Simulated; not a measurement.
# H_i (bond centre, by Cl) in CsGeCl3 (R3m), charge −1

Wanted: the geometry of H_i (bond centre, by Cl) at charge −1 in CsGeCl3 (R3m), and the states that it brings. We take a cell of 40 host atoms with 1 H put in.

Calculated with an electronic-structure code; plane-wave PAW DFT, PBEsol; relaxation and single points of a defect supercell at fixed charge in a uniform background.

### 1. Set-up

The cell holds 41 atoms: 8 Cs, 8 Ge, 24 Cl and 1 H. Cell: a = 10.572 Å, b = 10.572 Å, c = 10.572 Å, α = 89.7°, β = 89.7°, γ = 89.7°. It derives from CsGeCl3 (space group R3m). Nearest the centre at fractional (0.253, 0.753, 0.366): H41 at 0.00 Å, Ge12 at 1.19 Å, Cl13 at 1.24 Å, Cl15 at 2.74 Å, Cl14 at 2.74 Å, Cl35 at 3.13 Å, Cl4 at 3.13 Å, Cs11 at 3.93 Å. The cell carries charge −1.

Coordinates:

```xyz
41
Lattice="7.4566 4.3051 6.1350 -7.4566 4.3051 6.1350 0.0000 -8.6102 6.1350" Properties=species:S:1:pos:R:3 pbc="T T T"
Cs    0.0000    0.0000    9.1600
Ge    0.0000    0.0000    4.6722
Cl    0.0000   -2.0391    5.9905
Cl   -1.7659    1.0195    5.9905
Cl    1.7659    1.0195    5.9905
Cs    0.0000   -4.3051   12.2275
Ge    0.0000   -4.3051    7.7397
Cl    0.0000   -6.3442    9.0580
Cl   -1.7659   -3.2856    9.0580
Cl    1.7659   -3.2856    9.0580
Cs   -3.7283    2.1525   12.2275
Ge   -3.7283    2.1525    7.7397
Cl   -3.7283    0.1135    9.0580
Cl   -5.4942    3.1721    9.0580
Cl   -1.9624    3.1721    9.0580
Cs   -3.7283   -2.1525   15.2950
Ge   -3.7283   -2.1525   10.8071
Cl   -3.7283   -4.1916   12.1254
Cl   -5.4942   -1.1330   12.1254
Cl   -1.9624   -1.1330   12.1254
Cs    3.7283    2.1525   12.2275
Ge    3.7283    2.1525    7.7397
Cl    3.7283    0.1135    9.0580
Cl    1.9624    3.1721    9.0580
Cl    5.4942    3.1721    9.0580
Cs    3.7283   -2.1525   15.2950
Ge    3.7283   -2.1525   10.8071
Cl    3.7283   -4.1916   12.1254
Cl    1.9624   -1.1330   12.1254
Cl    5.4942   -1.1330   12.1254
Cs    0.0000    4.3051   15.2950
Ge    0.0000    4.3051   10.8071
Cl    0.0000    2.2660   12.1254
Cl   -1.7659    5.3246   12.1254
Cl    1.7659    5.3246   12.1254
Cs    0.0000    0.0000   18.3625
Ge    0.0000    0.0000   13.8746
Cl    0.0000   -2.0391   15.1929
Cl   -1.7659    1.0195   15.1929
Cl    1.7659    1.0195   15.1929
H    -3.7283    1.1797    8.4182
```

Screening for the image-charge correction: ε∞ = (5.05, 5.05, 4.92), ε0 = (20.45, 20.45, 16.14), computed on the host (DFPT, PBEsol).

The cell's shortest repeat is 10.6 Å.

### 2. Relaxation, PBEsol

Random displacements of about 0.03 Å break the site symmetry at the start, so that the relaxation can reach a distorted minimum if there is one. Forces are taken at one point at (¼, ¼, ¼). The cell holds 1 electron more than the neutral one, with a uniform background that keeps it neutral on the whole.

Contents of qm1.relax/input.yaml:

```yaml
crystal:
  lattice:
    - [3.72831767, 2.15254521, 3.06748204]
    - [-3.72831767, 2.15254521, 3.06748204]
    - [0.0, -4.30509042, 3.06748204]
  atoms:
    - { symbol: Cs, position: [0.99539204, 0.99539204, 0.99539204] }
    - { symbol: Ge, position: [0.50771041, 0.50771041, 0.50771041] }
    - { symbol: Cl, position: [0.4930849, 0.4930849, 0.96672776] }
    - { symbol: Cl, position: [0.4930849, 0.96672776, 0.4930849] }
    - { symbol: Cl, position: [0.96672776, 0.4930849, 0.4930849] }
  supercell: [2, 2, 2]
  defects:
    - { interstitial: { symbol: H, position: [0.253061, 0.753061, 0.366043] } }
total_charge: -1
basis:
  ecutwfc: 420
  xc_grid: 2
hamiltonian:
  xc: pbesol
kpoints:
  mp_grid: { grid: [1, 1, 1], shift: [0.25, 0.25, 0.25] }
scf:
  occupations: { method: fixed }
  max_iter: 60
output:
  forces: true
  charged_corrections:
    epsilon: [5.05, 5.05, 4.92]
    static_epsilon: [20.45, 20.45, 16.14]
relax:
  f_tol: 0.02
  max_steps: 80
  random_displacement: { amplitude: 0.03, seed: 7043 }
checkpoint:
  write: "../qm1.relax.run"
  compress: false
  write_wavefunctions: true
  write_every: 100000
```

Command:

```console
> dft run input.yaml --threads 4 --pin off --max-ram 6594MiB --backend cpu --events-out ev --progress --plain --runs-dir out
```

Numbers of over 12 decimals in the logs are rounded to 6 here.

What it wrote:

```text
[... repeated set-up lines and file paths are left out, and long positions are rounded to six places ...]
Engine: dft, aarch64-unknown-linux-gnu
Pseudopotentials: kind: paw
Pseudopotential: Cs, paw, valence charge 9, recommended cutoff 420 eV (normal), Cs.paw
Pseudopotential: Ge, paw, valence charge 14, recommended cutoff 420 eV (normal), Ge.paw
Pseudopotential: Cl, paw, valence charge 7, recommended cutoff 420 eV (normal), Cl.paw
Pseudopotential: H, paw, valence charge 1, recommended cutoff 420 eV (normal), H.paw
Functional definition: PBEsol
  exchange = pbesol_x
  correlation = pbesol_c
Crystal: 41 atoms, lattice volume = 1181.649 Å³
Basis set: ecut = 420 eV, 23073 PW (Γ), exchange–correlation on 144×144×144 points (8 copies of the dense FFT grid, shifted against one another)
Bands: 218, of which v1, the nominal top of the filled ones, is band 177 counted from 1 (176 counted from 0)
Symmetry: 1 space group operations
k-points: 1
Non-local potential: Cs, projectors of the file, l = 0: 3, l = 1: 2, l = 2: 2, l = 3: 2
Non-local potential: Ge, projectors of the file, l = 0: 2, l = 1: 2, l = 2: 3, l = 3: 1
Non-local potential: Cl, projectors of the file, l = 0: 2, l = 1: 2, l = 2: 2
Non-local potential: H, projectors of the file, l = 0: 2, l = 1: 1
PAW form: soft (Blöchl's): semilocal exchange-correlation on the pseudo side does not see the compensation charge
PAW frozen core: Cs, regenerated for the run's functional, and the local potential with it (the file was generated under x = pbe(κ = 0.804, μ = 0.219515), c = pbe(β = 0.066725))
PAW frozen core: Ge, regenerated for the run's functional, and the local potential with it (the file was generated under x = pbe(κ = 0.804, μ = 0.219515), c = pbe(β = 0.066725))
PAW frozen core: Cl, regenerated for the run's functional, and the local potential with it (the file was generated under x = pbe(κ = 0.804, μ = 0.219515), c = pbe(β = 0.066725))
PAW one-centre angular grid: Cs, 194 points (default); XC on 64 Gauss nodes
PAW one-centre angular grid: Ge, 590 points (default); XC on 64 Gauss nodes
PAW one-centre angular grid: Cl, 110 points (default); XC on 64 Gauss nodes
PAW one-centre angular grid: H, 110 points (default); XC on 64 Gauss nodes
Initial density: superposition of atomic densities (neutral atoms scaled as one to the charged cell's electrons: chi_scale 0, normalization atom), corrected by the library's trained network
Initial wavefunctions: pseudopotential atomic-orbital guess
Functional: x = pbesol(κ = 0.804, μ = 0.123457), c = pbesol(β = 0.046)
SCF iter   1: F=—  HF=-104231.016415 eV  |F-HF|=—  |Δ(HF+E_count)|=         —  Δρ=8.29e-3  dr2=1.81e0  ethr=1.77e-3  ⟨swp⟩=5.0  Hψ=673  notcnv=0  defer=37
preconditioner: auto → Resta (q_TF=auto, 2.232 Å⁻¹)  ε∞=3.5  [insulator: Δε(μ)=0.678 eV  Ē_g=10.993 eV  n_scr=250 (ndim 8)  ℏωp=17.3 eV  f_vac=0.037  ε∞_Penn≈3.5]
SCF iter   2: F=—  HF=-104230.559197 eV  |F-HF|=—  |Δ(HF+E_count)|=   4.57e-1  Δρ=3.17e-3  dr2=1.64e-1  ethr=5.11e-4  ⟨swp⟩=3.0  Hψ=422  notcnv=0  defer=37
SCF iter   3: F=—  HF=-104230.519698 eV  |F-HF|=—  |Δ(HF+E_count)|=   3.95e-2  Δρ=1.48e-3  dr2=5.44e-2  ethr=4.63e-5  ⟨swp⟩=2.0  Hψ=341  notcnv=0  defer=39
SCF iter   4: F=—  HF=-104230.515488 eV  |F-HF|=—  |Δ(HF+E_count)|=   4.21e-3  Δρ=1.15e-3  dr2=6.23e-2  ethr=1.54e-5  ⟨swp⟩=3.0  Hψ=336  notcnv=0  defer=39
SCF iter   5: F=—  HF=-104230.511651 eV  |F-HF|=—  |Δ(HF+E_count)|=   3.84e-3  Δρ=2.64e-4  dr2=1.88e-3  ethr=1.54e-5  ⟨swp⟩=2.0  Hψ=193  notcnv=0  defer=39
SCF iter   6: F=—  HF=-104230.512271 eV  |F-HF|=—  |Δ(HF+E_count)|=   6.21e-4  Δρ=1.35e-4  dr2=9.53e-4  ethr=5.31e-7  ⟨swp⟩=2.0  Hψ=395  notcnv=0  defer=38
SCF iter   7: F=—  HF=-104230.512313 eV  |F-HF|=—  |Δ(HF+E_count)|=   4.15e-5  Δρ=4.33e-5  dr2=3.33e-5  ethr=2.69e-7  ⟨swp⟩=2.0  Hψ=188  notcnv=0  defer=38
SCF iter   8: F=-104230.512332 eV  HF=-104230.512332 eV  |F-HF|=5.17e-7  |Δ(HF+E_count)|=   1.89e-5  Δρ=1.26e-5  dr2=4.53e-6  ethr=2.82e-9  ⟨swp⟩=5.0  Hψ=706  notcnv=0
SCF 1 converged in 8 iterations: F = -104230.512332 eV  dr2 = 4.53e-6
  greatest PAW one-centre occupation: 0.999 electrons in one spin orbital (limit 2), on the Ge atom at site 11 (counted from 0), in its partial waves of l = 2
relax step   1: F+E_penalty+E_count = -104230.51233224 eV  Δ(F+E_penalty+E_count) = +0.000e0 eV  max|allowed force component| = 1.628e1 eV/Å  Δτ_max = 0.0000 Å  (8 SCF iters, dr2 threshold 1.00e-5 eV, accepted)
[... the SCF cycles and remarks between the steps are left out from here to the last step ...]
relax step   2: F+E_penalty+E_count = -104234.31193533 eV  Δ(F+E_penalty+E_count) = -3.800e0 eV  max|allowed force component| = 5.579e0 eV/Å  Δτ_max = 0.1945 Å  (6 SCF iters, dr2 threshold 1.00e-4 eV, accepted)
relax step   3: F+E_penalty+E_count = -104235.65921734 eV  Δ(F+E_penalty+E_count) = -1.347e0 eV  max|allowed force component| = 1.729e0 eV/Å  Δτ_max = 0.1946 Å  (5 SCF iters, dr2 threshold 1.00e-4 eV, accepted)
relax step   4: F+E_penalty+E_count = -104235.99399814 eV  Δ(F+E_penalty+E_count) = -3.348e-1 eV  max|allowed force component| = 5.186e-1 eV/Å  Δτ_max = 0.1828 Å  (5 SCF iters, dr2 threshold 1.00e-4 eV, accepted)
relax step   5: F+E_penalty+E_count = -104236.11545510 eV  Δ(F+E_penalty+E_count) = -1.215e-1 eV  max|allowed force component| = 6.541e-1 eV/Å  Δτ_max = 0.1691 Å  (5 SCF iters, dr2 threshold 2.42e-5 eV, accepted)
relax step   6: F+E_penalty+E_count = -104236.25248552 eV  Δ(F+E_penalty+E_count) = -1.370e-1 eV  max|allowed force component| = 3.189e-1 eV/Å  Δτ_max = 0.1951 Å  (5 SCF iters, dr2 threshold 3.85e-5 eV, accepted)
relax step   7: F+E_penalty+E_count = -104236.42054200 eV  Δ(F+E_penalty+E_count) = -1.681e-1 eV  max|allowed force component| = 2.851e-1 eV/Å  Δτ_max = 0.1939 Å  (5 SCF iters, dr2 threshold 2.42e-5 eV, accepted)
relax step   8: F+E_penalty+E_count = -104236.56778341 eV  Δ(F+E_penalty+E_count) = -1.472e-1 eV  max|allowed force component| = 2.657e-1 eV/Å  Δτ_max = 0.1912 Å  (6 SCF iters, dr2 threshold 1.93e-5 eV, accepted)
relax step   9: F+E_penalty+E_count = -104236.68395143 eV  Δ(F+E_penalty+E_count) = -1.162e-1 eV  max|allowed force component| = 1.646e-1 eV/Å  Δτ_max = 0.1990 Å  (5 SCF iters, dr2 threshold 5.65e-5 eV, accepted)
relax step  10: F+E_penalty+E_count = -104236.76907447 eV  Δ(F+E_penalty+E_count) = -8.512e-2 eV  max|allowed force component| = 3.900e-1 eV/Å  Δτ_max = 0.1948 Å  (6 SCF iters, dr2 threshold 1.04e-5 eV, accepted)
[...]
relax step  14: F+E_penalty+E_count = -104237.18228558 eV  Δ(F+E_penalty+E_count) = +9.265e-2 eV  max|allowed force component| = 1.029e0 eV/Å  Δτ_max = 0.1954 Å  (5 SCF iters, dr2 threshold 9.16e-5 eV, rejected (line search))
relax step  15: F+E_penalty+E_count = -104237.34160661 eV  Δ(F+E_penalty+E_count) = -6.667e-2 eV  max|allowed force component| = 1.476e-1 eV/Å  Δτ_max = 0.0977 Å  (8 SCF iters, accepted)
relax step  16: F+E_penalty+E_count = -104237.37374616 eV  Δ(F+E_penalty+E_count) = -3.214e-2 eV  max|allowed force component| = 1.155e-1 eV/Å  Δτ_max = 0.1000 Å  (6 SCF iters, dr2 threshold 2.10e-6 eV, accepted)
relax step  17: F+E_penalty+E_count = -104237.40058975 eV  Δ(F+E_penalty+E_count) = -2.684e-2 eV  max|allowed force component| = 2.018e-1 eV/Å  Δτ_max = 0.1457 Å  (7 SCF iters, dr2 threshold 1.29e-6 eV, accepted)
relax step  18: F+E_penalty+E_count = -104237.41959157 eV  Δ(F+E_penalty+E_count) = -1.900e-2 eV  max|allowed force component| = 1.622e-1 eV/Å  Δτ_max = 0.1555 Å  (5 SCF iters, dr2 threshold 2.49e-5 eV, accepted)
relax step  19: F+E_penalty+E_count = -104237.43896498 eV  Δ(F+E_penalty+E_count) = -1.937e-2 eV  max|allowed force component| = 7.097e-2 eV/Å  Δτ_max = 0.1049 Å  (5 SCF iters, dr2 threshold 1.70e-5 eV, accepted)
relax step  20: F+E_penalty+E_count = -104237.45465419 eV  Δ(F+E_penalty+E_count) = -1.569e-2 eV  max|allowed force component| = 1.473e-1 eV/Å  Δτ_max = 0.1057 Å  (7 SCF iters, dr2 threshold 9.64e-7 eV, accepted)
relax step  21: F+E_penalty+E_count = -104237.45942208 eV  Δ(F+E_penalty+E_count) = -4.768e-3 eV  max|allowed force component| = 1.304e-1 eV/Å  Δτ_max = 0.0697 Å  (5 SCF iters, dr2 threshold 4.15e-6 eV, accepted)
relax step  22: F+E_penalty+E_count = -104237.46423993 eV  Δ(F+E_penalty+E_count) = -4.818e-3 eV  max|allowed force component| = 3.652e-2 eV/Å  Δτ_max = 0.0393 Å  (5 SCF iters, dr2 threshold 1.33e-5 eV, accepted)
relax step  23: F+E_penalty+E_count = -104237.46654729 eV  Δ(F+E_penalty+E_count) = -2.307e-3 eV  max|allowed force component| = 5.278e-2 eV/Å  Δτ_max = 0.0573 Å  (7 SCF iters, accepted)
relax step  24: F+E_penalty+E_count = -104237.46807068 eV  Δ(F+E_penalty+E_count) = -1.523e-3 eV  max|allowed force component| = 3.085e-2 eV/Å  Δτ_max = 0.0199 Å  (6 SCF iters, accepted)
relax step  25: F+E_penalty+E_count = -104237.46933462 eV  Δ(F+E_penalty+E_count) = -1.264e-3 eV  max|allowed force component| = 4.645e-2 eV/Å  Δτ_max = 0.0388 Å  (7 SCF iters, accepted)
relax step  26: F+E_penalty+E_count = -104237.47034329 eV  Δ(F+E_penalty+E_count) = -1.009e-3 eV  max|allowed force component| = 5.002e-2 eV/Å  Δτ_max = 0.0402 Å  (6 SCF iters, dr2 threshold 7.37e-7 eV, accepted)
relax step  27: F+E_penalty+E_count = -104237.47068456 eV  Δ(F+E_penalty+E_count) = -3.413e-4 eV  max|allowed force component| = 3.056e-2 eV/Å  Δτ_max = 0.0184 Å  (4 SCF iters, dr2 threshold 2.50e-6 eV, accepted)
SCF iter   1: F=—  HF=-104237.470382 eV  |F-HF|=—  |Δ(HF+E_count)|=         —  Δρ=1.55e-4  dr2=5.11e-4  ethr=1.18e-6  ⟨swp⟩=4.0  Hψ=414  notcnv=0  defer=39
SCF iter   2: F=—  HF=-104237.470269 eV  |F-HF|=—  |Δ(HF+E_count)|=   1.13e-4  Δρ=7.18e-5  dr2=1.02e-4  ethr=1.44e-7  ⟨swp⟩=3.0  Hψ=363  notcnv=0  defer=37
SCF iter   3: F=—  HF=-104237.470235 eV  |F-HF|=—  |Δ(HF+E_count)|=   3.39e-5  Δρ=1.42e-5  dr2=4.55e-6  ethr=2.87e-8  ⟨swp⟩=2.0  Hψ=288  notcnv=0  defer=32
SCF iter   4: F=—  HF=-104237.470896 eV  |F-HF|=—  |Δ(HF+E_count)|=   6.60e-4  Δρ=4.78e-6  dr2=4.21e-7  ethr=1.28e-9  ⟨swp⟩=2.0  Hψ=363  notcnv=0  defer=32
SCF iter   5: F=-104237.470896 eV  HF=-104237.470896 eV  |F-HF|=2.68e-9  |Δ(HF+E_count)|=   1.04e-7  Δρ=1.90e-6  dr2=4.89e-8  ethr=2.82e-11  ⟨swp⟩=4.0  Hψ=713  notcnv=0
SCF 28 converged in 5 iterations: F = -104237.470896 eV  dr2 = 4.89e-8
relax step  28: F+E_penalty+E_count = -104237.47089576 eV  Δ(F+E_penalty+E_count) = -2.112e-4 eV  max|allowed force component| = 1.466e-2 eV/Å  Δτ_max = 0.0086 Å  (5 SCF iters, accepted)
NSCF: frozen V_eff on 1 k-points
the band table was solved once a step of the walk had ended and its energy, with any forces and stress, was formed, with the checks that follow a solve (1035 applications of the Hamiltonian). They found nothing against the state; [...]
SCF converged after 5 iterations
Free energy (F): -104237.470896 eV
Harris-Foulkes:  -104237.470896 eV  (|F-HF|=2.68e-9)
Internal energy: -104237.470896 eV  (E = F + TS)
E sigma→0 (E₀):  -104237.470896 eV
Fermi energy:    4.316345 eV
--- Per-component energies (eV) ---
  E_band       = -2381.600179
  E_kinetic    = 5896.350113
  E_local      = -31887.967159  (includes V_loc(G=0)·N_el)
  E_nonlocal   = 4264.260815
  E_hartree    = 13161.528994
  E_xc         = -4542.334530
  E_vxc        = -4460.494669  (∫ρ·V_xc dr)
  E_paw        = -71050.733547  (= ΣΔE_a)
  E_vpaw       = -2516.806371  (= ΣTr[D̂ρ^β])
  E_aug_tail   = 0.003534  (compensation charges beyond the density's cutoff)
  E_ewald      = -20088.958256
  E_core_change = 10.379141  (= ΣΔE_core)
  E_smearing   = -0.000000  (= −TS)
  E_closure    = -0.000000  (closes the sum)
  E_deformation_potential = -10.875366  (in the stress; not in F)
  Σ components = -104237.470896   (vs F -104237.470896, Δ=0.00e0)
--- Forces (eV/Å), atoms counted from 1 ---
  atom   1  Cs    -0.00195385    -0.00061420     0.00034321
  atom   2  Ge    -0.00361699    -0.00431610     0.00000056
  [... 1 atom left out ...]
  atom   4  Cl     0.00014912     0.00069887     0.00093741
  [... 6 atoms left out ...]
  atom  11  Cs     0.00065183    -0.00054283    -0.00055151
  atom  12  Ge    -0.00511854    -0.01465852     0.00311403
  atom  13  Cl     0.00139133     0.00332435    -0.00084523
  atom  14  Cl    -0.00023144     0.00079490    -0.00014881
  atom  15  Cl    -0.00077045     0.00067028     0.00056477
  [... 15 atoms left out ...]
  atom  31  Cs     0.00149589     0.00132469    -0.00185674
  [... 3 atoms left out ...]
  atom  35  Cl    -0.00138022     0.00283578    -0.00174210
  [... 5 atoms left out ...]
  atom  41  H      0.00658002     0.01340258     0.00117698
  max |Σ_I F_I| component: 1.54e-5 eV/Å
--- Charged-cell corrections in eV (Makov–Payne, q = -1.000 e, ε = [20.450, 20.450, 16.140]) ---
  F (periodic)     = -104237.470896  (uncorrected; the corrections below are reported, never added to it)
  E_corr1          = +0.102366  (monopole, q²α_M/2ε̄L, of the cell on which ε is isotropic)
  F Makov-Payne    = -104237.368529  (F + E_corr1; no measured alignment; for a localised charge, not one spread in a band: unchecked)
  no potential alignment in this run, which stands beside a crystal: run the host's input off dft write-host-input, and read the two finished runs by dft place-levels (neither reads a slab, a wire or a sheet, whose cell leaves a vacuum)
--- Band table (eV) ---
  k-point 0: bands = ["-20.3406", "-20.3403", "-20.3366", "-20.3330", [... 210 left out ...] "10.1415", "10.1607", "10.2130", "10.2228"]
--- Relaxed structure (28 steps of the walk, 27 accepted, 0 SCFs on fresh bases) ---
  F+E_penalty+E_count = -104237.47089576 eV   max|allowed force component| = 1.466e-2 eV/Å
  atoms:
    - { symbol: Cs, position: [0.510859, 0.485528, 0.490825] }
    - { symbol: Ge, position: [0.249335, 0.244782, 0.256927] }
    [... 1 atom left out ...]
    - { symbol: Cl, position: [0.230177, 0.514773, 0.277470] }
    [... 6 atoms left out ...]
    - { symbol: Cs, position: [0.511507, 1.013413, 0.488531] }
    - { symbol: Ge, position: [0.211296, 0.741208, 0.313988] }
    - { symbol: Cl, position: [0.355744, 0.750918, 0.506938] }
    - { symbol: Cl, position: [0.247429, 1.019391, 0.253326] }
    - { symbol: Cl, position: [0.510452, 0.746205, 0.221922] }
    [... 15 atoms left out ...]
    - { symbol: Cs, position: [0.992039, 0.986083, 0.485042] }
    [... 3 atoms left out ...]
    - { symbol: Cl, position: [0.991951, 0.763154, 0.204632] }
    [... 5 atoms left out ...]
    - { symbol: H, position: [0.111089, 0.722417, 0.431440] }
```

Elapsed: 4.1 min, on 4 threads of Arm Neoverse V1, shared host; peak memory 1.7 GiB.

Relaxation path (22 of 28):

```tsv
step	energy less that of the first step (eV)	largest force component (eV/Å)
1	0.0000	16.2808
2	-3.7996	5.5795
4	-5.4817	0.5186
5	-5.6031	0.6541
6	-5.7402	0.3189
7	-5.9082	0.2851
9	-6.1716	0.1646
10	-6.2567	0.3900
11	-6.3295	0.4888
13	-6.7626	0.4750
14	-6.6700	1.0290
15	-6.8293	0.1476
16	-6.8614	0.1155
18	-6.9073	0.1622
19	-6.9266	0.0710
20	-6.9423	0.1473
22	-6.9519	0.0365
23	-6.9542	0.0528
24	-6.9557	0.0308
25	-6.9570	0.0464
27	-6.9584	0.0306
28	-6.9586	0.0147
```

Relaxation step 14 was tried and not accepted.

The atoms that moved most (Å, from the sites as typed, ahead of the random displacement, the mean shift of all atoms taken out):

```tsv
atom	dx	dy	dz	length
H41	-0.828	-1.306	-0.657	1.680
Cl13	0.784	0.287	0.842	1.185
Ge12	-0.221	-0.755	0.031	0.787
Cl4	-0.354	-0.201	0.283	0.496
Cl35	-0.058	0.470	-0.102	0.484
Cl20	0.067	-0.296	0.284	0.415
Cl15	0.206	0.328	0.014	0.388
Cl14	-0.260	0.101	0.269	0.387
```

The largest force component ends at 0.0147 eV/Å, within the tolerance of 0.02 eV/Å. The energy fell by 6.96 eV, counted from the randomly displaced start.

Neighbours of H41 at the end:

```tsv
atom	distance (Å)
Ge12	1.640
Cl13	2.729
Cl35	2.745
Cs21	2.866
Cl4	3.007
Cs31	3.106
Cl40	3.415
Ge17	3.790
```

Among the bonds that opened: Cl15–Ge12 2.43 to 3.30 Å.

(Continued in part 2 of 2.)

[Logs are printed without paths, hosts, clocks, repeated set-up lines and the standing remarks that a program may print on its own settings, such as how far it seeks lower states.]

[Hosts, paths, dates, database ids (printed as entryN), source tags and the programs' standing remarks are cut or masked in the printed files.]

[A defect's name tells the site on which it was built; relaxed atoms can leave that site.]

[For some hosts the program warned that the k-mesh of the response run may be too coarse for force constants and the static dielectric constant; such warnings are not shown here.]
